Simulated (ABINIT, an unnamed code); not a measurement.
# Na2H6Pt (Fm-3m): one start, several treatments of the self-energy, part 2 of 2

Aim: compare treatments of exchange, screening and correlation for the gap of Na2H6Pt (Fm-3m).

ABINIT 10.8.3.22 (patched build); LDA and many-body steps on it, plane waves. Known limits of the many-body steps: not at the basis limit; no spin polarisation; d states lean on the start; no spin-orbit coupling; coarse k mesh.

So far. Step 5 (G0W0, von der Linden-Horsch plasmon pole): Against G0W0 in ABINIT (2×2×2 mesh, 84 bands, screening to 114.3 eV, Godby-Needs plasmon pole), the gap moves by +0.243 eV. Step 6 (G0W0, Engel-Farid plasmon pole): Against G0W0 in ABINIT (2×2×2 mesh, 84 bands, screening to 114.3 eV, Godby-Needs plasmon pole), the gap moves by +0.086 eV.

**7. One-shot COHSEX**

This step: one-shot COHSEX on LDA, plane waves, norm-conserving pseudopotentials.

run.abi reads:

```
acell 3*1.0 Angstrom
rprim 
  0.000000000000 3.629315950000 3.629315950000
  3.629315950000 0.000000000000 3.629315950000
  3.629315950000 3.629315950000 0.000000000000
ntypat 3
znucl 11 1 78
natom 9
typat 1 1 2 2 2 2 2 2 3
xred 
  0.750000000000 0.750000000000 0.750000000000
  0.250000000000 0.250000000000 0.250000000000
  0.774464350000 0.774464350000 0.225535650000
  0.225535650000 0.774464350000 0.225535650000
  0.774464350000 0.225535650000 0.225535650000
  0.225535650000 0.225535650000 0.774464350000
  0.774464350000 0.225535650000 0.774464350000
  0.225535650000 0.774464350000 0.774464350000
  0.000000000000 0.000000000000 0.000000000000
pp_dirpath "pseudos"
pseudos "Na.upf, H.upf, Pt.upf"
ecut 38
ngkpt 2 2 2
nshiftk 1
shiftk 0 0 0
kptopt 1
chksymbreak 0
istwfk *1
occopt 1
irdwfk 1
optdriver 4
nband 84
gwcalctyp 7
ecutsigx 38
symsigma 1
nkptgw 3
kptgw 
  0.5000000000 0.0000000000 0.0000000000
  0.5000000000 0.5000000000 0.0000000000
  0.0000000000 0.0000000000 0.0000000000
bdgw 
  20 23
  20 23
  19 24
ecuteps 4.2
irdscr 1
indata_prefix "in"
outdata_prefix "out"
tmpdata_prefix "tmp"
```

Launch:

```sh
abinit run.abi > log
```

Numbers of over 12 decimals in the logs are rounded to 6 here.

What it wrote:

```text
.Version 10.8.3.22 of ABINIT. v10.8.2 released Aug 2026.

 Symmetries : space group Fm -3 m (#225); Bravais cF (face-center cubic)
[... echo of the input left out ...]
== DATASET  1 ==================================================================
-   mpi_nproc: 1, omp_nthreads: -1 (-1 if OMP is not activated)

--- !DatasetInfo
iteration_state: {dtset: 1, }
dimensions: {natom: 9, nkpt: 3, mband: 84, nsppol: 1, nspinor: 1, nspden: 1, mpw: 7239, }
cutoff_energies: {ecut:  38.0, pawecutdg:  -1.0, }
[...]
Minimum direct gap =   7.1119 [eV], located at k-point      :   0.5000  0.5000  0.0000
   Fundamental gap    =   6.3198 [eV], Top of valence bands at :   0.5000  0.0000  0.0000
                                       Bottom of conduction at :   0.5000  0.5000  0.0000

== END DATASET(S) ==============================================================
================================================================================

 -outvars: echo values of variables after computation  --------
           etotal      0.0000000000E+00
            nband          84
             nkpt           3
          spgroup         225
 [... the other variables as echoed above ...]

 Calculation completed.
```

Numbers from this step:

| Property | Result |
| --- | --- |
| quasiparticle gap on the points computed | 6.32 eV |
| starting gap on the mesh | 3.341 eV |
| k of the valence top | 0.5, 0, 0 |
| k of the conduction bottom | 0.5, 0.5, 0 |
| least direct quasiparticle gap on the computed points | 7.112 eV |

Against G0W0 in ABINIT (2×2×2 mesh, 84 bands, screening to 114.3 eV, Godby-Needs plasmon pole), the gap moves by +0.772 eV.

**8. One-shot Hartree-Fock**

This step: one-shot Hartree-Fock on LDA, plane waves, norm-conserving pseudopotentials.

run.abi, as its differences from that of step 7:

```diff
@@ -31,4 +31,4 @@
 optdriver 4
-nband 84
-gwcalctyp 7
+nband 25
+gwcalctyp 5
 ecutsigx 38
@@ -44,4 +44,4 @@
   19 24
-ecuteps 4.2
-irdscr 1
+ixc_sigma 40
+fftgw 31
 indata_prefix "in"
```

Launch:

```sh
abinit run.abi > log
```

What it wrote:

```text
.Version 10.8.3.22 of ABINIT. v10.8.2 released Aug 2026.

 Symmetries : space group Fm -3 m (#225); Bravais cF (face-center cubic)
[... echo of the input left out ...]
== DATASET  1 ==================================================================
-   mpi_nproc: 1, omp_nthreads: -1 (-1 if OMP is not activated)

--- !DatasetInfo
iteration_state: {dtset: 1, }
dimensions: {natom: 9, nkpt: 3, mband: 25, nsppol: 1, nspinor: 1, nspden: 1, mpw: 7239, }
cutoff_energies: {ecut:  38.0, pawecutdg:  -1.0, }
[...]
Minimum direct gap =  11.3062 [eV], located at k-point      :   0.5000  0.5000  0.0000
   Fundamental gap    =  10.4058 [eV], Top of valence bands at :   0.5000  0.0000  0.0000
                                       Bottom of conduction at :   0.5000  0.5000  0.0000

== END DATASET(S) ==============================================================
================================================================================

 -outvars: echo values of variables after computation  --------
           etotal      0.0000000000E+00
            nband          25
             nkpt           3
          spgroup         225
 [... the other variables as echoed above ...]

 Calculation completed.
```

Numbers from this step:

```yaml
quasiparticle_gap_on_the_points_computed: 10.41 eV
starting_gap_on_the_mesh: 3.341 eV
k_of_the_valence_top: 0.5, 0, 0
k_of_the_conduction_bottom: 0.5, 0.5, 0
least_direct_quasiparticle_gap_on_the_computed_points: 11.31 eV
```

Against G0W0 in ABINIT (2×2×2 mesh, 84 bands, screening to 114.3 eV, Godby-Needs plasmon pole), the gap moves by +4.858 eV.

**9. Screening, 2×2×2 mesh, 84 bands, screening to 114.3 eV**

This step: RPA screening on LDA, plane waves, norm-conserving pseudopotentials.

run.abi, as its differences from that of step 8:

```diff
@@ -30,18 +30,14 @@
 irdwfk 1
-optdriver 4
-nband 25
-gwcalctyp 5
-ecutsigx 38
-symsigma 1
-nkptgw 3
-kptgw 
-  0.5000000000 0.0000000000 0.0000000000
-  0.5000000000 0.5000000000 0.0000000000
-  0.0000000000 0.0000000000 0.0000000000
-bdgw 
-  20 23
-  20 23
-  19 24
-ixc_sigma 40
-fftgw 31
+optdriver 3
+nband 84
+ecuteps 4.2
+inclvkb 2
+awtr 1
+symchi 1
+gwcalctyp 2
+nfreqre 16
+freqremax 40 eV
+nfreqim 8
+spmeth 1
+nomegasf 120
 indata_prefix "in"
```

Launch:

```sh
abinit run.abi > log
```

What it wrote:

```text
.Version 10.8.3.22 of ABINIT. v10.8.2 released Aug 2026.

 Symmetries : space group Fm -3 m (#225); Bravais cF (face-center cubic)
[... echo of the input left out ...]
== DATASET  1 ==================================================================
-   mpi_nproc: 1, omp_nthreads: -1 (-1 if OMP is not activated)

--- !DatasetInfo
iteration_state: {dtset: 1, }
dimensions: {natom: 9, nkpt: 3, mband: 84, nsppol: 1, nspinor: 1, nspden: 1, mpw: 7239, }
cutoff_energies: {ecut:  38.0, pawecutdg:  -1.0, }
electrons: {nelect:   4.20000000E+01, charge:   0.00000000E+00, occopt:   1.00000000E+00, tsmear:   1.00000000E-02, }

 SCREENING: Calculation of the susceptibility and dielectric matrices

 Based on a program developped by R.W. Godby, V. Olevano, G. Onida, and L. Reining.
 Incorporated in ABINIT by V. Olevano, G.-M. Rignanese, and M. Torrent.
.Using double precision arithmetic ; gwpc =  8

[... cell and pseudopotentials left out ...]
--------------------------------------------------------------------------------

 ==== K-mesh for the wavefunctions ====
 Number of points in the irreducible wedge :     3
[... list of points left out ...]
 Together with 48 symmetry operations and time-reversal symmetry
 yields     8 points in the full Brillouin Zone.

 ==== Q-mesh for the screening function ====
 Number of points in the irreducible wedge :     3
[... list of points left out ...]
 Together with 48 symmetry operations and time-reversal symmetry
 yields     8 points in the full Brillouin Zone.

 setmesh: FFT mesh size selected  =    36x   36x   36
          total number of points  =        46656

 vcoul_init : cutoff-mode = AUXILIARY_FUNCTION
 q-points for optical limit:   1
     1)      0.000010    0.000020    0.000030

- screening: taking advantage of time-reversal symmetry
- Maximum band index for partially occupied states nbvw = 21
- Remaining bands to be divided among processors   nbcw = 63
- Number of bands treated by each node ~63

 Number of electrons calculated from density =   42.0000; Expected =   42.0000
 average of density, n =  0.065095
 r_s =    1.5421
 omega_plasma =   24.6110 [eV]

 calculating chi0 at frequencies [eV] :
  1    0.000000E+00    0.000000E+00
  2    2.666667E+00    0.000000E+00
  3    5.333333E+00    0.000000E+00
[...]
23    0.000000E+00    6.268001E+01
 24    0.000000E+00    8.825413E+01

--------------------------------------------------------------------------------
  q-point number  1        q = ( 0.000000, 0.000000, 0.000000) [r.l.u.]
--------------------------------------------------------------------------------
[... chi0 elements left out ...]
  [... further frequencies ...]

 No. of calculated frequencies >  15, stop printing
 For q-point:  0.000010 0.000020 0.000030
  dielectric constant =   4.1347
  dielectric constant without local fields =   5.1451

  Average fulfillment of the sum rule on Im[epsilon] for q-point    1 :     42.85  [%]
[... wings left out ...]
  q-point number  2        q = ( 0.500000, 0.000000, 0.000000) [r.l.u.]
--------------------------------------------------------------------------------
[... chi0 elements left out ...]
  [... further frequencies ...]

 No. of calculated frequencies >  15, stop printing
  Average fulfillment of the sum rule on Im[epsilon] for q-point    2 :     49.61  [%]

 [... 1 further q-points ...]
```

This step gave:

| Property | Result |
| --- | --- |
| ε∞ with local fields, on this mesh, along the program's q direction | 4.135 |
| the same without local fields | 5.145 |
| plasma frequency | 24.61 eV |
| plane waves in the screening matrix | 283 |

**10. G0W0, contour deformation**

This step: G0W0 on LDA, plane waves, norm-conserving pseudopotentials.

run.abi, as its differences from that of step 9:

```diff
@@ -30,14 +30,18 @@
 irdwfk 1
-optdriver 3
+optdriver 4
 nband 84
+gwcalctyp 2
+ecutsigx 38
+symsigma 1
+nkptgw 3
+kptgw 
+  0.5000000000 0.0000000000 0.0000000000
+  0.5000000000 0.5000000000 0.0000000000
+  0.0000000000 0.0000000000 0.0000000000
+bdgw 
+  20 23
+  20 23
+  19 24
 ecuteps 4.2
-inclvkb 2
-awtr 1
-symchi 1
-gwcalctyp 2
-nfreqre 16
-freqremax 40 eV
-nfreqim 8
-spmeth 1
-nomegasf 120
+irdscr 1
 indata_prefix "in"
```

Launch:

```sh
abinit run.abi > log
```

What it wrote:

```text
.Version 10.8.3.22 of ABINIT. v10.8.2 released Aug 2026.

 Symmetries : space group Fm -3 m (#225); Bravais cF (face-center cubic)
[... echo of the input left out ...]
== DATASET  1 ==================================================================
-   mpi_nproc: 1, omp_nthreads: -1 (-1 if OMP is not activated)

--- !DatasetInfo
iteration_state: {dtset: 1, }
dimensions: {natom: 9, nkpt: 3, mband: 84, nsppol: 1, nspinor: 1, nspden: 1, mpw: 7239, }
cutoff_energies: {ecut:  38.0, pawecutdg:  -1.0, }
[...]
Minimum direct gap =   6.2906 [eV], located at k-point      :   0.5000  0.5000  0.0000
   Fundamental gap    =   5.4487 [eV], Top of valence bands at :   0.5000  0.0000  0.0000
                                       Bottom of conduction at :   0.5000  0.5000  0.0000

== END DATASET(S) ==============================================================
================================================================================

 -outvars: echo values of variables after computation  --------
           etotal      0.0000000000E+00
            nband          84
             nkpt           3
          spgroup         225
 [... the other variables as echoed above ...]

 Calculation completed.
```

This step gave:

```yaml
g0w0_gap_on_the_points_computed: 5.449 eV
starting_gap_on_the_mesh: 3.341 eV
k_of_the_valence_top: 0.5, 0, 0
k_of_the_conduction_bottom: 0.5, 0.5, 0
least_direct_g0w0_gap_on_the_computed_points: 6.291 eV
```

Against G0W0 in ABINIT (2×2×2 mesh, 84 bands, screening to 114.3 eV, Godby-Needs plasmon pole), the gap moves by −0.099 eV.

**11. Side by side**

| run | mesh | bands | screening cutoff (eV) | DFT gap (eV) | gap on the mesh (eV) | direct (eV) | ε∞ used |
| --- | --- | --- | --- | --- | --- | --- | --- |
| G0W0, Godby-Needs plasmon pole | 2×2×2 | 84 | 114.3 | 3.341 | 5.548 | 6.401 | 4.11 |
| G0W0, von der Linden-Horsch plasmon pole | 2×2×2 | 84 | 114.3 | 3.341 | 5.791 | 6.681 | 4.11 |
| G0W0, Engel-Farid plasmon pole | 2×2×2 | 84 | 114.3 | 3.341 | 5.634 | 6.491 | 4.11 |
| one-shot COHSEX | 2×2×2 | 84 | 114.3 | 3.341 | 6.320 | 7.112 | 4.11 |
| one-shot Hartree-Fock | 2×2×2 | - | - | 3.341 | 10.406 | 11.306 | - |
| G0W0, contour deformation | 2×2×2 | 84 | 114.3 | 3.341 | 5.449 | 6.291 | 4.13 |

**12. Summary of results**

```yaml
g0w0_godby_needs_plasmon_pole: 5.548 eV
g0w0_von_der_linden_horsch_plasmon_pole: 5.791 eV
g0w0_engel_farid_plasmon_pole: 5.634 eV
one_shot_cohsex: 6.320 eV
one_shot_hartree_fock: 10.406 eV
g0w0_contour_deformation: 5.449 eV
known_limits: not at the basis limit; no spin polarisation; d states lean on the start; no spin-orbit coupling; coarse k mesh
```

G0W0, von der Linden-Horsch plasmon pole: +0.243 eV against G0W0, Godby-Needs plasmon pole. G0W0, Engel-Farid plasmon pole: +0.086 eV against G0W0, Godby-Needs plasmon pole. One-shot COHSEX: +0.772 eV against G0W0, Godby-Needs plasmon pole. One-shot Hartree-Fock: +4.858 eV against G0W0, Godby-Needs plasmon pole. G0W0, contour deformation: −0.099 eV against G0W0, Godby-Needs plasmon pole. Bare exchange alone opens the gap to 10.41 eV; against G0W0, correlation takes back 4.86 eV. Static COHSEX lies above G0W0: it lacks the factor Z and overstates the Coulomb hole of the filled states. Bands and cutoff are finite, so the gap is not at the basis limit. The miss can reach some tenths of an eV and take either sign; the mesh is an error of its own. A denser mesh or path gives a starting gap of 3.28 eV: the GW mesh misses a band edge, so its gaps are not the fundamental one. The 2×2×2 mesh is coarse for this cell, which bears on the long-range parts of exchange and screening. The runs have no spin polarisation. For a closed low-spin shell that is the natural state; where a d or f shell is open it is a constraint, and the gap is then not the crystal's own. With d states at the gap, one-shot GW leans hard on its start. The many-body steps are scalar-relativistic: spin-orbit coupling is not in them.

[Paths, hosts, dates, memory and timing lines, banners, echoed tables and standing remarks are left out of the program output.]

[Logs are printed without paths, hosts, clocks, repeated set-up lines and the standing remarks that a program may print on its own settings, such as how far it seeks lower states.]

[Runs of the session that timed out or met a known fault of the program may be left out.]

[Hosts, paths, dates, database ids (printed as entryN), source tags and the programs' standing remarks are cut or masked in the printed files.]

[G0W0 gaps are taken among the corrected bands and points alone; a level outside them can change the order at an edge.]

[Where the unnamed code stands beside ABINIT at settings called matched, ABINIT's density can come from a denser mesh and the files from another edition; pairs whose starting gaps differed by over 0.03 eV were left out, so agreement reads better than it is.]
